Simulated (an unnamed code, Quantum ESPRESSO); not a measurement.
# Angle-resolved view of monolayer H-MoS2, part 2 of 6

How far below the vacuum do the levels of monolayer H-MoS2 lie, and where along the normal do they sit?

What experiments report for this system:
- Band energy, valence band maximum at K against Fermi level (zero bias): -1.84 eV (scanning tunnelling spectroscopy; monolayer grown on HOPG; 77 K; relative to Fermi level of graphite substrate; depends on doping and interface, not intrinsic to the monolayer). “Determination of band alignment in the single layer MoS2/WSe2 heterojunction”, 2014, arxiv:1406.5137.
- Work function, Fermi level below vacuum level: 5.2 eV (UPS; CVD monolayer; CVD sample; Fermi level depends on unintentional doping). “Oxidation kinetics and non-Marcusian charge transfer in dimensionally confined semiconductors”, 2023, pmc:10333350.
- Work function, monolayer MoS2: 4.45 eV (ultraviolet photoelectron spectroscopy; CVD-grown monolayer film; CVD-grown film on a substrate; unintentional doping may shift the work function). “Fabrication of Large-Area Molybdenum Disulfide Device Arrays Using Graphene/Ti Contacts”, 2021, pmc:8348625.

The unnamed code and Quantum ESPRESSO 7.5; DFT, LDA, plane-wave PAW, default files, scalar-relativistic (the session's first sound run).

So far, gap on the k-mesh (eV): step 2 (the crystal that the slab is cut from) 1.58.

## 4. Bands by layer

The main run: bands along the zone's path, the projected DOS and the planar potential.

input.yaml

```yaml
crystal:
  lattice:
    - [3.1841260821, 0.0, 0.0]
    - [-1.592063041, 2.7575340759, 0.0]
    - [0.0, 0.0, 18.1026500133]
  atoms:
    - { symbol: S, position: [0.3333333333, 0.6666666667, 0.5842729161] }
    - { symbol: Mo, position: [0.0, 0.0, 0.5] }
    - { symbol: S, position: [0.3333333333, 0.6666666667, 0.4157270839] }
kpoints:
  mp_grid: { grid: [12, 12, 1] }
scf:
  occupations: { method: fermi_dirac, width: 0.02 }
  n_extra_bands: 8
hamiltonian:
  xc: lda
  pseudopotentials: { kind: paw }
output:
  forces: true
  write_potential: true
  volumetric_format: []
  efg: { contact_densities: true }
  dos:
    projected: true
    de: 0.05
    e_range: [-30, 12]
    method: { smearing: { sigma: 0.12, scheme: gaussian } }
  eigenstates:
    kpoints:
      - [0.33333333, 0.33333333, 0.0]
      - [0.31666667, 0.31666667, 0.0]
      - [0.3, 0.3, 0.0]
      - [0.28333333, 0.28333333, 0.0]
      - [0.26666667, 0.26666667, 0.0]
      - [0.25, 0.25, 0.0]
      # [... 40 more points ...]
      - [0.36666667, 0.26666667, 0.0]
      - [0.35, 0.3, 0.0]
    e_range: [-8.0, 6.0]
    unfold:
      supercell_matrix: [[1, 0, 0], [0, 1, 0], [0, 0, 1]]
      layers:
        axis: 3
        edges: [0.194765, 0.436795, 0.466856, 0.533144, 0.563205, 0.805235]
```

Command:

```console
dft run input.yaml --threads 4 --pin off --max-ram 12288MiB --backend cpu --events-out ev --progress --plain --runs-dir out
```

Numbers of over 12 decimals in the logs are rounded to 6 here.

What it wrote:

```text
[...]
Crystal: 3 atoms, lattice volume = 158.947 Å³
Basis set: ecut = 420 eV, 3121 PW (Γ)
Bands: 21, of which v1, the nominal top of the filled ones, is band 13 counted from 1 (12 counted from 0)
Symmetry: 12 space group operations
[...]
k-points: 19 of 144 (time reversal used)
[...]
SCF iter   1: F=—  HF=-6584.739244 eV  |F-HF|=—  |Δ(HF+E_count)|=         —  Δρ=4.83e-3  dr2=3.77e-2  ethr=1.77e-3  ⟨swp⟩=9.7  Hψ=2789  notcnv=0  defer=1
[...]
SCF iter   7: F=-6584.738338 eV  HF=-6584.738338 eV  |F-HF|=1.82e-8  |Δ(HF+E_count)|=   1.18e-7  Δρ=4.17e-6  dr2=3.18e-8  ethr=3.85e-10  ⟨swp⟩=19.5  Hψ=3647  notcnv=0
SCF 1 converged in 7 iterations: F = -6584.738338 eV  dr2 = 3.18e-8
[...]
SCF converged after 7 iterations
Free energy (F): -6584.738338 eV
[...]
Internal energy: -6584.738338 eV  (E = F + TS)
E sigma→0 (E₀):  -6584.738338 eV
Fermi energy:    0.082611 eV
[...]
--- Forces (eV/Å), atoms counted from 1 ---
  atom   1  S     -0.00000000     0.00000000     0.10439500
  atom   2  Mo    -0.00000000     0.00000000     0.00000000
  atom   3  S     -0.00000000    -0.00000000    -0.10439500
  max |Σ_I F_I| component: 1.16e-16 eV/Å
[...]
atom   1  S  V_zz =    -6.425190   η = 0.0000   by run symmetry: allowed
            electrostatic potential = -1625.276374 V   contact ρ = 19607.467543 e/Å³
  atom   2  Mo V_zz =    -8.719105   η = 0.0000   by run symmetry: allowed
            electrostatic potential = -6339.749050 V   contact ρ = 592712.727316 e/Å³
  atom   3  S  V_zz =    -6.425190   η = 0.0000   by run symmetry: allowed
            electrostatic potential = -1625.276374 V   contact ρ = 19607.467543 e/Å³
--- Band table (eV; the first three rows and the last of 19) ---
  k-point 0: bands = [... 9 lower, -2.4040, -2.3987, -2.3987, -0.6162, 2.0293, 2.0293, 2.3880, 2.3880, ... 4 higher]
  k-point 1: bands = [... 9 lower, -3.0441, -2.5617, -1.8986, -0.6777, 1.8894, 2.1027, 2.2192, 2.2642, ... 4 higher]
  k-point 2: bands = [... 9 lower, -3.1463, -2.9461, -1.7433, -0.9456, 1.6639, 1.8292, 1.9736, 2.6600, ... 4 higher]
  k-point 18: bands = [... 9 lower, -4.3163, -3.5903, -2.7620, -0.8204, 0.7904, 2.4321, 2.8954, 4.1966, ... 4 higher]
```

Wall time 6.3 s (4 threads of Arm Neoverse V1, shared host); peak memory 0.44 GiB.

This step gave:

* free energy: -6584.7383 eV
* Fermi energy: 0.08261 eV
* share of occupied states in no projected shell: 0.0113 of the occupied states in the window

A(k,E), total over k along the path and E. Zero: valence-band maximum.

Ten even steps from '_' (0.03 eV⁻¹) to '@' (5.18 eV⁻¹), each cell a mean:
```
..____________::..________________::::....::--------::____..
==++==::..______..--..::--::..::::....::::__________::++++==
....::------::..::==%%@@@@@@@@**==--::____..::::::--::____..
______--======**##++--......::==**++++++++==------::..______
..::::....::::..________________________........__....::::..
::..____________________________________________________..::
____________________________________________________________
____________________....::....______________________________
::::..__________::::::......::::::________________....::::::
____..--::::====--..____________..::::....::------::..______
______..----::....::--::..::--::::----======----::__________
__..::::____________::++%%++::..____::====--------++--::..__
::..______::------------..::----==--..____________..::..::::
::..__..::____..==++++==++====++::::::..____________..::..::
..--++==--::--==--::--::..::------..__::::--::::::::--==--..
--==--------==----..__________..--====::................::--
--..____..--::..__________________..::====--------::::::::--
--::__..::______________________________..::----::..____::--
..::++==--::::::::::__________..::::::::..______..::==++::..
::::______________..::::::::::..________::::::::::::::..::::
____________________________________________________________
____________________________________________________________
```
Columns: k along the path (Å⁻¹) from 0 to 3.11; rows upwards: E (eV) from -7.00 to 3.94.

A(k,E), top over k along the path and E. Zero: valence-band maximum.

Ten even steps from '_' (0.01 eV⁻¹) to '@' (1.42 eV⁻¹), each cell a mean:
```
______________::..________________::::....::::::::::..______
::--::..________..::..::--::..::::..__....__________..----::
..__....::::....::==%%@@@@@@@@**--::::____________________..
______..::::--==**++::......::==++====--::..________________
__________..::..____________________________________________
____________________________________________________________
____________________________________________________________
______________________......________________________________
....____________..::..........::..____________________......
______......--==--..____________..::..____..::::....________
______..--==::....::--::__::----------------------__________
__..--::____________..==**==..______::====------==++--::..__
::::______::::::::::::::..::::::--::..____________..::..::::
--::__::::____..----::::::::::--....::..____________..::::--
::--**++--::::--::......____....::..__..::::::::::::--++==::
--====------==--..______________..--==::................::--
--..____..--....____________________::====--::::::::::::::--
--::__..::______________________________..--------..____::--
..::++==::::::::::..__________..::::::::..____....::==++--..
::..______________....::::::::..________::::::::::--::....::
______________________________________________..____________
____________________________________________________________
```
Columns: k along the path (Å⁻¹) from 0 to 3.11; rows upwards: E (eV) from -7.00 to 3.94.

A(k,E), middle over k along the path and E. Zero: valence-band maximum.

Values in eV⁻¹, 12 rows by 16 columns, each cell a mean:
```
0.79 0.39 0.11 0.14 0.32 0.16 0.20 0.14 0.25 0.35 0.42 0.39 0.37 0.44 0.69 0.80
0.28 0.79 1.09 0.89 0.92 1.10 0.98 1.08 1.06 0.93 0.70 0.71 0.82 0.85 0.48 0.26
0.57 0.53 0.45 0.50 0.29 0.07 0.05 0.05 0.12 0.31 0.50 0.63 0.67 0.60 0.62 0.57
0.11 0.04 0.03 0.04 0.03 0.04 0.04 0.04 0.03 0.03 0.03 0.03 0.04 0.04 0.05 0.11
0.65 0.34 0.07 0.07 0.28 0.32 0.30 0.31 0.32 0.14 0.04 0.05 0.10 0.26 0.52 0.65
0.07 0.35 0.62 0.53 0.21 0.16 0.13 0.16 0.14 0.39 0.57 0.62 0.50 0.32 0.14 0.06
0.20 0.15 0.11 0.30 0.32 0.43 0.66 0.54 0.41 0.46 0.36 0.19 0.18 0.26 0.20 0.20
0.11 0.24 0.22 0.22 0.63 1.01 1.08 1.09 0.75 0.35 0.28 0.19 0.10 0.12 0.25 0.12
0.47 0.38 0.46 0.60 0.49 0.22 0.07 0.10 0.42 0.52 0.39 0.39 0.44 0.41 0.34 0.46
0.17 0.16 0.24 0.24 0.13 0.04 0.03 0.03 0.07 0.16 0.15 0.19 0.25 0.22 0.12 0.17
0.21 0.27 0.25 0.19 0.31 0.38 0.38 0.39 0.37 0.29 0.31 0.23 0.18 0.20 0.28 0.21
0.01 0.01 0.01 0.01 0.01 0.02 0.04 0.03 0.02 0.01 0.02 0.02 0.04 0.02 0.01 0.01
```
Columns: k along the path (Å⁻¹) from 0 to 3.11; rows upwards: E (eV) from -7.00 to 3.94.

Peaks of A(k,E) at the labelled points: for each region the eleven nearest the zero at most, each over 6 % of that point's highest, and the highest may be left out; weight and spread sum the levels within three half widths or 0.3 eV, so near peaks share levels. Peaks of the spectral function, the first 40 of 75 rows:

```csv
point,weight on,E (eV),A (1/eV),weight near the peak,rms spread of levels (eV)
K,total,-5.66,3.249,1,0
K,total,-4.78,3.375,1,0
K,total,-4.28,3.444,1,0
K,total,-3.7,3.389,1,0
K,total,-2.98,3.313,1,0
K,total,-2.14,3.263,1,0
K,total,-0.2,3.219,1,0
K,total,1.4,3.206,1,0
K,total,3.06,3.326,1,0
K,total,3.52,3.336,1,0
K,top,-5.66,0.785,0.24,0
K,top,-4.78,1.098,0.329,0
K,top,-4.28,0.972,0.281,0
K,top,-3.7,0.889,0.259,0
K,top,-2.98,1.289,0.395,0
K,top,-2.14,0.936,0.286,0
K,top,-0.2,0.308,0.094,0
K,top,1.4,0.154,0.046,0
K,top,3.04,0.807,0.25,0
K,top,3.52,0.382,0.109,0
K,middle,-5.66,0.649,0.201,0
K,middle,-4.78,0.286,0.076,0
K,middle,-4.28,0.698,0.204,0
K,middle,-3.7,1.157,0.354,0
K,middle,-2.98,0.178,0.043,0
K,middle,-2.14,0.687,0.211,0
K,middle,-0.2,2.239,0.7,0
K,middle,1.4,1.98,0.619,0
K,middle,3.06,1.251,0.362,0
K,middle,3.52,2.125,0.65,0
Γ,total,-5.82,3.183,1,0
Γ,total,-2.94,6.396,2,0
Γ,total,-1.78,9.6,3,0.002
Γ,total,0,3.24,1,0
Γ,total,2.64,6.804,2,0
Γ,total,3,6.843,2,0
Γ,top,-5.82,0.691,0.217,0
Γ,top,-2.94,0.742,0.229,0
Γ,top,-1.78,2.158,0.676,0.003
Γ,top,0,0.663,0.204,0
```

The DOS has structure finer than the step of the table below, so its rows give means over 1 eV, whole bins alone (the curve runs from -16.0 to 6.37 eV). Peaks (eV: height): total -4.0: 5.77, -3.4: 5.24, 2.1: 5.85, 2.4: 5.83; S 3p -4.0: 3.44, -3.3: 3.30, -1.7: 2.99, -1.3: 2.30; Mo 4d -3.4: 1.76, -0.9: 2.11, 2.1: 3.88, 2.4: 3.40; S 3s -12.2: 3.84, -4.0: 0.468; Mo 5p* 2.4: 0.209.

* holds the states left over by the projection beside any projected weight of its own. DOS against E, zero at the valence-band maximum; means over each step; values in states/eV/cell:

```csv
E (eV),total,S 3p,Mo 4d,S 3s,Mo 5p*,Mo 5s
-15,3.3e-4,6.1e-6,0,1.8e-4,0,1.5e-4
-14,0.423,0.0136,0.00468,0.249,0.00254,0.152
-13,1.36,0.0499,0.0854,1.07,0.0181,0.140
-12,2.21,0.0431,0.349,1.78,0.0178,0.0230
-11,0,0,0,0,0,0
-10,0,0,0,0,0,0
-9,0,0,0,0,0,0
-8,0,0,0,0,0,0
-7,0,0,0,0,0,0
-6,0.977,0.596,0.287,0.0281,0.0167,0.0496
-5,2.14,1.32,0.701,0.0450,0.0368,0.0420
-4,2.56,1.52,0.731,0.177,0.0507,0.0778
-3,2.70,1.62,0.982,0.0382,0.0479,0.00728
-2,2.56,1.77,0.664,0.0643,0.0524,0.00794
-1,2.58,1.39,1.07,0.0402,0.0585,0.0176
0,0.494,0.143,0.332,0.00733,0.0105,0.00177
1,0.0292,0.00381,0.0232,0,5.4e-4,0.00160
2,3.10,0.974,1.94,0.0407,0.102,0.0354
3,2.78,1.04,1.48,0.0923,0.150,0.0205
4,1.77,0.806,0.796,0.0743,0.0956,5.4e-6
5,0.337,0.120,0.160,0.0325,0.0214,0.00324
```

This run's widths, added to any smearing of the DOS itself: Gaussian 0.1 eV, Lorentzian 0.1 eV plus 0.05 an eV of depth. The intensity by binding energy, zero at the valence-band maximum; values in % of the maximum within 13 eV:

```csv
binding energy (eV),21.2 eV,40.8 eV,1253.6 eV,1486.7 eV,9251.7 eV
-1,1.31,1.28,1.40,1.28,0.405
0,17.3,17.6,16.2,14.7,3.39
1,91.4,88.2,88.3,79.6,18.7
2,56.2,50.0,58.9,53.0,14.0
3,59.7,55.7,58.9,53.0,12.4
4,71.8,66.1,82.7,75.5,28.6
5,43.9,40.1,45.6,41.2,11.6
6,19.0,17.3,20.6,18.7,6.36
7,2.38,2.38,3.14,2.91,1.35
8,1.03,1.25,2.06,1.96,1.30
9,0.595,1.07,2.27,2.21,1.84
10,0.395,1.41,3.70,3.66,3.44
11,0.283,3.45,9.99,9.96,9.76
12,-,25.6,74.6,74.4,73.0
13,-,14.1,50.9,51.2,54.3
14,-,4.09,17.1,17.3,20.1
15,-,1.22,4.41,4.44,4.88
16,-,0.603,1.97,1.97,2.07
```

Maxima picked by a test of local sharpness, so broad peaks and shoulders can be missing; peaks within 0.45 eV of a curve's cut are left out. Valence peaks, by row:

```csv
photon energy (eV),binding energy (eV),height (% of the maximum within 13 eV),main shell,its share (%)
21.2,5.351,66.1,Mo 4d,72.69
21.2,4.001,73.03,Mo 4d,68.07
21.2,3.351,89.32,Mo 4d,71.31
21.2,2.401,58.83,Mo 4d,73.46
21.2,1.851,61.21,Mo 4d,58.72
21.2,0.9012,100,Mo 4d,84.71
40.8,12.3,32.69,Mo 4d,53.9
40.8,5.351,61.42,Mo 4d,85.48
40.8,4.001,67.23,Mo 4d,80.76
40.8,3.351,82.18,Mo 4d,84.63
40.8,2.351,54.74,Mo 4d,86.72
40.8,1.901,52.21,Mo 4d,77.74
40.8,0.9012,100,Mo 4d,92.47
1254,12.3,100,S 3s,84.73
1254,5.351,67.04,Mo 4d,61.37
1254,4.001,84.2,Mo 4d,50.53
1254,3.351,90.68,Mo 4d,60.1
1254,2.401,57.89,Mo 4d,63.88
1254,1.801,67.14,S 3p,48.72
1254,0.9512,94.8,Mo 4d,73.93
1487,12.35,100,S 3s,86.38
1487,5.351,60.48,Mo 4d,61.42
1487,4.001,76.91,Mo 4d,49.95
1487,3.351,81.69,Mo 4d,60.24
1487,2.401,52.03,Mo 4d,64.18
1487,1.801,60.45,S 3p,47.57
1487,0.9512,85.47,Mo 4d,74.05
9252,12.35,100,S 3s,95.6
9252,5.351,16.63,Mo 4d,41.68
9252,4.001,29.27,S 3s,44.88
9252,3.401,20.7,Mo 4d,43.5
9252,2.401,11.97,Mo 4d,52.06
9252,1.801,17.08,S 3p,35.48
9252,0.9512,19.87,Mo 4d,59.43
```

From the valence-band maximum. The planar mean, electrostatic potential by z:

z (Å), planar mean, electrostatic potential (eV) and a bar from the least value:
```
      0.0        6.1 ##############################
      0.5        6.1 ##############################
      1.0        6.1 ##############################
      1.5        6.1 ##############################
      2.0        6.1 ##############################
      2.5        6.1 ##############################
      3.0        6.1 ##############################
      3.5        6.1 ##############################
      4.0        6.1 ##############################
      4.5        6.1 ##############################
      5.0        6.1 ##############################
      5.5        6.0 ##############################
      6.0        5.6 #############################
      6.5        4.0 ###########################
      7.0       -2.9 ###################
      7.5       -7.7 #############
      8.0       -7.1 ##############
      8.5      -10.7 #########
      9.0      -18.2 
      9.5      -12.7 #######
     10.0       -6.7 ##############
     10.5       -7.9 #############
     11.0       -4.7 #################
     11.5        3.1 ##########################
     12.0        5.5 #############################
     12.5        6.0 ##############################
     13.0        6.1 ##############################
     13.5        6.1 ##############################
     14.0        6.1 ##############################
     14.5        6.1 ##############################
     15.0        6.1 ##############################
     15.5        6.1 ##############################
     16.0        6.1 ##############################
     16.5        6.1 ##############################
     17.0        6.1 ##############################
     17.5        6.1 ##############################
```

(Continued in part 3 of 6.)

[Logs are printed without paths, hosts, clocks, repeated set-up lines and the standing remarks that a program may print on its own settings, such as how far it seeks lower states.]

[Hosts, paths, dates, database ids (printed as entryN), source tags and the programs' standing remarks are cut or masked in the printed files.]

[Maps of the electrostatic potential energy from the unnamed code leave out the sawtooth potential of an applied field or a dipole correction, so their vacuum need not be flat; work functions include it.]
